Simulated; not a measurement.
# SnS2 (model structure) sheet: optical absorption

Aim: how much light one layer of SnS2 (model structure) absorbs, and at which energies. The structure is a model built here, which may or may not match a known phase.

Method: DFT, PBE, plane-wave PAW, default files, scalar-relativistic, independent-particle optical response without local fields.

Most raw output is cut from this account.

## (1) The starting structure

The cell holds 3 atoms: 1 Sn and 2 S. Its edges and angles: a = 3.250 Å, b = 3.250 Å, c = 29.124 Å, α = 90.0°, β = 90.0°, γ = 60.0°. All Ti replaced by Sn in a single layer of TiS2. Vacuum lies along c. The height across the vacuum is the one that the program set for its solve, not the one typed.

## (2) Relaxation

Spectra hang on bond lengths, so the cell is first brought to its minimum.

This step: DFT, PBE, plane-wave PAW, default files, scalar-relativistic, relaxation.

The input, input.yaml:

```yaml
crystal:
  lattice:
    - [3.24957905, 0.0, 0.0]
    - [1.62491352, 2.81414642, 0.0]
    - [0.0, 0.0, 18.80506101]
  atoms:
    - { symbol: Sn, position: [0.0, 0.0, 0.5000806] }
    - { symbol: S, position: [0.33278501, 0.33278501, 0.57077285] }
    - { symbol: S, position: [0.66604039, 0.66604039, 0.42922715] }
  periodic: [true, true, false]
kpoints:
  mp_grid: { grid: [9, 9, 1] }
scf:
  occupations: { method: fermi_dirac, width: 0.05 }
hamiltonian:
  xc: pbe
  pseudopotentials: { kind: paw }
output:
  forces: true
  stress: true
relax:
  f_tol: 0.02
  max_steps: 50
  cell: {}
```

Started as:

```bash
$ dft run input.yaml --threads 4 --pin off --max-ram 8192MiB --backend cpu --events-out ev --progress --plain --runs-dir out
```

The job ended after 18 s (4 threads of Intel Xeon 6975P-C (Granite Rapids), shared host; peak memory 0.63 GiB; 67 s of CPU time).

With the open boundary the program solves in a cell lengthened to 29.1 Å along the normal; volumes below are of that cell.

Step by step:

```tsv
step	energy less that of the first step (eV)	largest force component (eV/Å)	volume (Å³)
1	0.0000	6.0839	266.33
2	-2.0260	1.2493	278.77
3	-2.6985	0.6730	306.31
4	-2.9567	0.1693	332.90
5	-2.9781	0.0312	342.55
6	-2.9786	0.0027	344.67
7*	-2.9905	0.0099	344.67
8	-2.9905	0.0194	345.66
9*	-2.9906	0.0193	345.66
```

Relaxation steps marked * repeat the geometry before them on a plane-wave basis chosen anew for their cell, so energy and pressure can jump there.

The run keeps the 2 symmetry operations that it works with, so distortions that break them were not tested.

```tsv
cell as run	before	after	change
a (Å)	3.250	3.702	+13.9 %
b (Å)	3.250	3.702	+13.9 %
```

The atoms that moved most (Å, along periodic axes as changes of fractional coordinates times the final cell, across vacuum about the mean position):

```tsv
atom	dx	dy	dz	length
S2	0.001	0.000	0.146	0.146
S3	0.001	0.001	-0.145	0.145
```

Final coordinates:

```xyz
3
Lattice="3.7020 -0.0001 0.0000 1.8511 3.2060 0.0000 0.0000 0.0000 29.1236" Properties=species:S:1:pos:R:3
Sn   -0.0022   -0.0013    9.4030
S     1.8489    1.0674   10.8793
S     3.6999    2.1360    7.9268
```

The relaxation ends with a largest force component of 0.019 eV/Å.

## (3) Ground state and bands

The self-consistent density comes first; it also tells whether there is a gap, which decides the occupations and the need for a Drude term.

This step: DFT, PBE, plane-wave PAW, default files, scalar-relativistic, ground state.

The cell differs from the one that the last finished run ended in (c 29.124 → 17.950 Å).

The input, input.yaml:

```yaml
crystal:
  lattice:
    - [3.7020261613, -8.02081e-05, 0.0]
    - [1.8510848793, 3.2060072481, 0.0]
    - [0.0, 0.0, 17.95]
  atoms:
    - { symbol: Sn, position: [-0.0003911158, -0.0003911158, 0.4999997826] }
    - { symbol: S, position: [0.3329409938, 0.3329409938, 0.5822444029] }
    - { symbol: S, position: [0.6662755221, 0.6662755221, 0.4177555971] }
kpoints:
  mp_grid: { grid: [8, 8, 1] }
  band_path:
    path:
      - [0.0, 0.0, 0.0]
      - [0.0, -0.5, 0.0]
      - [0.33333333, -0.33333333, 0.0]
      - [0.0, 0.0, 0.0]
    npoints: 20
scf:
  occupations: { method: fermi_dirac, width: 0.05 }
  n_extra_bands: 7
hamiltonian:
  xc: pbe
  pseudopotentials: { kind: paw }
output:
  forces: true
  stress: true
  populations: true
  write_bands: true
  write_density: true
  write_potential: true
  elf: true
  volumetric_format: npy
```

Wall time 1.7 s (4 threads); peak memory 0.51 GiB; 5.8 s of CPU time.

This step gave:

| Property | Result |
| --- | --- |
| free energy | -7829.4773 eV |
| Fermi energy | -1.825 eV |
| gap by band count | 1.581 eV |
| electrons | 26 |
| symmetry operations | 12 |
| gap on the path | 1.577 eV |
| least direct gap on the path | 1.811 eV |

There is a gap, 1.58 eV on the path, so no carriers' term is needed. The cell is left with forces up to 0.02 eV/Å after its relaxation.

Electronic bands along the path, in eV, zero at the Fermi level; v1 is the highest filled band, c1 the lowest empty one:

```tsv
point	v4	v3	v2	v1	c1	c2	c3	c4
Γ	-1.29	-1.29	-0.92	-0.92	1.50	2.98	4.59	4.59
halfway	-2.42	-2.34	-1.33	-0.87	1.73	4.07	5.40	5.55
M	-2.99	-2.72	-1.24	-1.05	0.76	3.98	5.60	5.64
halfway	-3.75	-3.02	-1.46	-1.20	1.50	5.00	5.41	5.89
K	-4.24	-3.82	-1.37	-1.37	1.85	5.39	5.39	6.66
halfway	-3.38	-2.02	-1.56	-1.08	2.02	4.72	5.12	5.53
Γ	-1.29	-1.29	-0.92	-0.92	1.50	2.98	4.59	4.59
```

ELF in the ca plane at fractional y = 0.333, with atoms of S within 0.2 Å of it. It is the smooth field of the valence electrons, not physical close to the nuclei.

Values, 5 rows by 16 columns, each cell a mean:
```
0.00 0.00 0.00 0.00 0.03 0.38 0.75 0.49 0.23 0.17 0.05 0.00 0.00 0.00 0.00 0.00
0.00 0.00 0.00 0.00 0.02 0.26 0.58 0.39 0.34 0.54 0.31 0.03 0.00 0.00 0.00 0.00
0.00 0.00 0.00 0.00 0.00 0.03 0.11 0.10 0.58 0.70 0.78 0.19 0.01 0.00 0.00 0.00
0.00 0.00 0.00 0.00 0.00 0.01 0.03 0.05 0.60 0.49 0.83 0.24 0.01 0.00 0.00 0.00
0.00 0.00 0.00 0.00 0.01 0.13 0.37 0.26 0.46 0.77 0.57 0.09 0.00 0.00 0.00 0.00
```
Atoms in or near the plane, at fractional coordinates: S at (0.58, 0.33).

Valence density in the ca plane at fractional y = 0.333, with atoms of S within 0.2 Å of it. It is the smooth field of the valence electrons, not physical close to the nuclei.

Ten steps, logarithmic in the rise over the least value, from '0' (0.0 e/Å³) to '9' (1.0 e/Å³), each cell a mean:
```
00000000000000135678777665432100000000000000
00000000000000135788877655432100000000000000
00000000000000135677777666643100000000000000
00000000000000123556556788875310000000000000
00000000000000012344446899997420000000000000
00000000000000011223346898997420000000000000
00000000000000011233346899997420000000000000
00000000000000012444556799986310000000000000
00000000000000124566666777764210000000000000
```
Atoms in or near the plane, at fractional coordinates: S at (0.58, 0.33).

## (4) Spectrum

With the density converged, the vertical transitions are summed over the zone.

This step: DFT, PBE, plane-wave PAW, default files, scalar-relativistic, independent-particle optical response without local fields.

input.yaml, the sections that differ from step 3:

```yaml
kpoints:
  mp_grid: { grid: [8, 8, 1] }
scf:
  occupations: { method: fixed }
output:
  optics:
    e_range: [0, 10]
    de: 0.05
    sigma: 0.1
    nscf_kmesh: { grid: [15, 15, 1] }
    bands: { spectra_wanted_up_to: 10 }
# crystal, hamiltonian: as in step 3
```

Wall time 7.5 s (4 threads); peak memory 0.88 GiB; 27 s of CPU time.

Numbers from this step:

- static polarisability along x: 3.670 Å
- onset (0.5 % absorbance, or the direct gap if higher): 2.080 eV
- strongest absorbance peak: 5.095 eV
- peak absorbance: 25.62 %
- least direct gap on the mesh: 1.827 eV
- bands summed: 34
- spectra valid up to: 14.13 eV
- program's estimate of the k-sum error in Im epsilon: 0.07 %
- electrons in the f-sum: 14.52

The absorbance of the free sheet, E ∥ x or y has structure finer than the step of the table below, so its rows give means over 0.25 eV, whole bins alone (the curve runs from 0 to 10 eV). Peaks (eV: height): 3.950: 22.1, 5.100: 25.6, 6.450: 17.2, 8.900: 14.0.

Table of absorbance of the free sheet, E ∥ x or y by photon energy; means over each step:

photon energy (eV), absorbance of the free sheet, E ∥ x or y (%) and a bar:
```
     1.50        0.0 
     1.75        0.0 
     2.00        0.3 
     2.25        0.8 #
     2.50        1.2 ##
     2.75        2.6 ####
     3.00        4.5 #######
     3.25        5.3 ########
     3.50        4.6 #######
     3.75       11.3 #################
     4.00       19.8 #############################
     4.25       12.9 ###################
     4.50       11.8 #################
     4.75       12.8 ###################
     5.00       20.2 ##############################
     5.25       20.4 ##############################
     5.50       17.3 #########################
     5.75       15.7 #######################
     6.00       13.0 ###################
     6.25       13.4 ####################
     6.50       16.7 #########################
     6.75       15.4 #######################
     7.00       14.1 #####################
     7.25        8.7 #############
     7.50        7.2 ###########
     7.75        5.9 #########
     8.00        5.7 ########
     8.25        6.6 ##########
     8.50        8.2 ############
     8.75       11.6 #################
     9.00       12.6 ###################
     9.25       10.4 ###############
     9.50        8.9 #############
     9.75        8.6 #############
```

The Im polarisability per area, E ∥ x or y has structure finer than the step of the table below, so its rows give means over 0.25 eV, whole bins alone (the curve runs from 0 to 10 eV). Peaks (eV: height): 3.950: 11.6, 5.100: 10.9, 6.450: 5.11, 8.900: 2.88.

The Im polarisability per area, E ∥ x or y by photon energy; means over each step:

photon energy (eV), Im polarisability per area, E ∥ x or y (Å) and a bar:
```
     1.50        0.0 
     1.75        0.0 
     2.00        0.3 #
     2.25        0.5 ##
     2.50        0.8 ##
     2.75        1.5 #####
     3.00        2.5 ########
     3.25        2.7 ########
     3.50        2.2 #######
     3.75        5.6 #################
     4.00        9.9 ##############################
     4.25        5.5 #################
     4.50        4.7 ##############
     4.75        4.9 ###############
     5.00        8.2 #########################
     5.25        7.8 ########################
     5.50        6.0 ##################
     5.75        5.1 ################
     6.00        3.9 ############
     6.25        3.9 ############
     6.50        4.9 ###############
     6.75        4.3 #############
     7.00        3.7 ###########
     7.25        2.1 ######
     7.50        1.6 #####
     7.75        1.3 ####
     8.00        1.2 ####
     8.25        1.3 ####
     8.50        1.6 #####
     8.75        2.4 #######
     9.00        2.5 ########
     9.25        2.0 ######
     9.50        1.6 #####
     9.75        1.5 #####
```

Re polarisability per area, E ∥ x or y against photon energy:

```tsv
photon energy (eV)	Re polarisability per area, E ∥ x or y (Å)
0.00	3.67
0.25	3.68
0.50	3.72
0.75	3.78
1.00	3.87
1.25	4.00
1.50	4.19
1.75	4.50
2.00	4.92
2.25	5.11
2.50	5.54
2.75	6.35
3.00	5.73
3.25	5.80
3.50	5.97
3.75	10.3
4.00	2.38
4.25	1.30
4.50	2.41
4.75	3.08
5.00	5.37
5.25	-1.39
5.50	-1.04
5.75	-1.78
6.00	-1.64
6.25	-0.266
6.50	-1.35
6.75	-2.63
7.00	-2.64
7.25	-2.82
7.50	-2.19
7.75	-1.68
8.00	-1.23
8.25	-0.693
8.50	-0.455
8.75	-0.264
9.00	-1.54
9.25	-1.61
9.50	-1.64
9.75	-1.46
10.00	-1.75
```

## (5) Static response with local fields

Perturbation theory gives the static response with local fields and the functional's kernel, and it needs no empty bands.

This step: DFT, PBE, plane-wave PAW, default files, scalar-relativistic, static field response by perturbation theory with local fields.

input.yaml, the sections that differ from step 4:

```yaml
crystal:
  lattice:
    - [3.7020261613, -8.02081e-05, 0.0]
    - [1.8510848793, 3.2060072481, 0.0]
    - [0.0, 0.0, 17.95]
  atoms:
    - { symbol: Sn, position: [-0.0003911158, -0.0003911158, 0.4999997826] }
    - { symbol: S, position: [0.3329409938, 0.3329409938, 0.5822444029] }
    - { symbol: S, position: [0.6662755221, 0.6662755221, 0.4177555971] }
  periodic: [true, true, false]
dielectric: {}
# kpoints, scf, hamiltonian: as in step 4
# output: removed
```

It took 25 s on 4 threads; peak memory 1.3 GiB; 90 s of CPU time.

Read-outs, printed or worked out from the files:

| Item | Value |
| --- | --- |
| static polarisability along x | 3.397 Å |

Polarisability per area with local fields (Å):

```
3.40 0.00 0.00
0.00 3.40 0.00
0.00 0.00 0.38
```

Diagonal elements. Born, by row:

```tsv
atom	Z*xx (e)	Z*yy (e)	Z*zz (e)
Sn1	4.89	4.89	0.355
S2	-2.445	-2.445	-0.178
S3	-2.445	-2.445	-0.178
```

The principal values of the polarisability per area with local fields are 0.38, 3.40 and 3.40 Å.

## (6) Summary of results

```yaml
gap_on_the_path: 1.58 eV
least_direct_gap_on_the_path: 1.81 eV
static_polarisability_along_x: 3.67 Å
onset_0p5_absorbance_or_the_direct_gap_if_higher: 2.08 eV
strongest_absorbance_peak: 5.10 eV
peak_absorbance: 25.6 %
static_polarisability_along_x_static_response_with_local_fields: 3.40 Å
```

**Reading.** At this level (PBE, independent particles) the SnS2 sheet has a static in-plane polarisability of 3.67 Å (3.40 Å with local fields) and absorbs 0.8 % of green light at normal incidence. The gap is indirect (1.58 eV), so absorption without phonons can begin only at the direct gap of 1.81 eV. In the base run the highest peak of the absorbance is 25.6 % of normally incident light, at 5.10 eV (E ∥ x, up to 10 eV). With local fields and the functional's kernel the static response is 3.40 against 3.67 for independent particles (-7 %). In the base spectrum excitons and phonon-assisted transitions are missing, and so are local fields; PBE gaps are as a rule too small, which pulls the onset down and the polarisability up. In the base run ε includes the program's bounded estimate of what the bands above those summed add. Spin-orbit coupling is left out although heavy atoms are present. In the base run the cell is 17.9 Å high, and the in-plane polarisability is (ε − 1) times that height over 4π; a run in another cell uses its own height. Besides steps told in other documents, this task had 1 step that the program refused or didn't finish; those not told in a step above aren't shown.

[Logs are printed without paths, hosts, clocks, repeated set-up lines and the standing remarks that a program may print on its own settings, such as how far it seeks lower states.]

[Hosts, paths, dates, database ids (printed as entryN), source tags and the programs' standing remarks are cut or masked in the printed files.]
